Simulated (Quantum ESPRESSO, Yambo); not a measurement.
In doubt: a PseudoDojo file used here is known to give poor structures and forces, which bears on pressures, cells, forces and phonons.

Related calculations, starting from CuCl (Nantokite).

The database entry behind the starting cell differs from later determinations by our own check (0.1 to 0.3 % short, probably kX units), so it need not match the best structure at ambient conditions.

```
Cu Cl
1.0
     0.00000    2.70285    2.70285
     2.70285    0.00000    2.70285
     2.70285    2.70285    0.00000
Cu Cl
1 1
Direct
  0.00000 0.00000 0.00000
  0.25000 0.25000 0.25000
```

The cell and positions come from the Crystallography Open Database and are kept as given unless a step says otherwise.

Binding of the lowest exciton below the direct gap on several meshes. The term is the screened Coulomb energy of one cell of the mesh. Program: Yambo 5.3.0.

```
     run  mesh cell's Coulomb term (eV)  binding (eV)
12×12×12                         0.1966         0.189
10×10×10                         0.2304         0.217
   8×8×8                         0.2705         0.251
```

Fit the values against the mesh cell's Coulomb term by a straight line and predict the withheld run, 4×4×4 (mesh cell's Coulomb term = 0.2619). How good is the prediction?

Least squares: the means are x = 0.2325 and y = 0.219 eV; Σ(x − x̄)(y − ȳ) = 0.002289 and Σ(x − x̄)² = 0.002744, so the slope is 0.8339.

binding: 0.025 +0.8339 x eV, with an r.m.s. residual of 0.000 eV. It predicts 0.243 eV; the run gave 0.239 eV, a miss of −0.004 eV, 6 % of the range of the series. The prediction is good.

The binding follows the mesh's own term while the mesh is too coarse to resolve the exciton, and levels off only beyond that, so no converged binding can be read from this line.

Limits: not at the basis limit; d shell near the gap, gap tends to lie low; coarse k mesh.

Measured cost of this study's runs, whether or not they are used above (PBE, CuCl, 2 atoms, cutoff 84 Ry), all on 4 MPI ranks of Arm Neoverse V1, shared host:

| program | run | k-mesh | bands | wall time |
| --- | --- | --- | --- | --- |
| Quantum ESPRESSO's pw.x | SCF | 6×6×6 | – | 7.5 s |
| Quantum ESPRESSO's pw.x | states at fixed density | 8×8×8 | 22 | 4.4 s |
| Quantum ESPRESSO's pw.x | states at fixed density | 10×10×10 | 22 | 6.9 s |
| Quantum ESPRESSO's pw.x | states at fixed density | 12×12×12 | 22 | 10 s |

Each time is that of one step. Some steps read the files of earlier runs, which need not all be listed here.

[Paths, hosts, dates, memory and timing lines, banners, echoed tables and standing remarks are left out of the program output.]

[Logs are printed without paths, hosts, clocks, repeated set-up lines and the standing remarks that a program may print on its own settings, such as how far it seeks lower states.]

[Runs of the session that timed out or met a known fault of the program may be left out.]

[Hosts, paths, dates, database ids (printed as entryN), source tags and the programs' standing remarks are cut or masked in the printed files.]

[This study's Quantum ESPRESSO runs used version 7.5.]
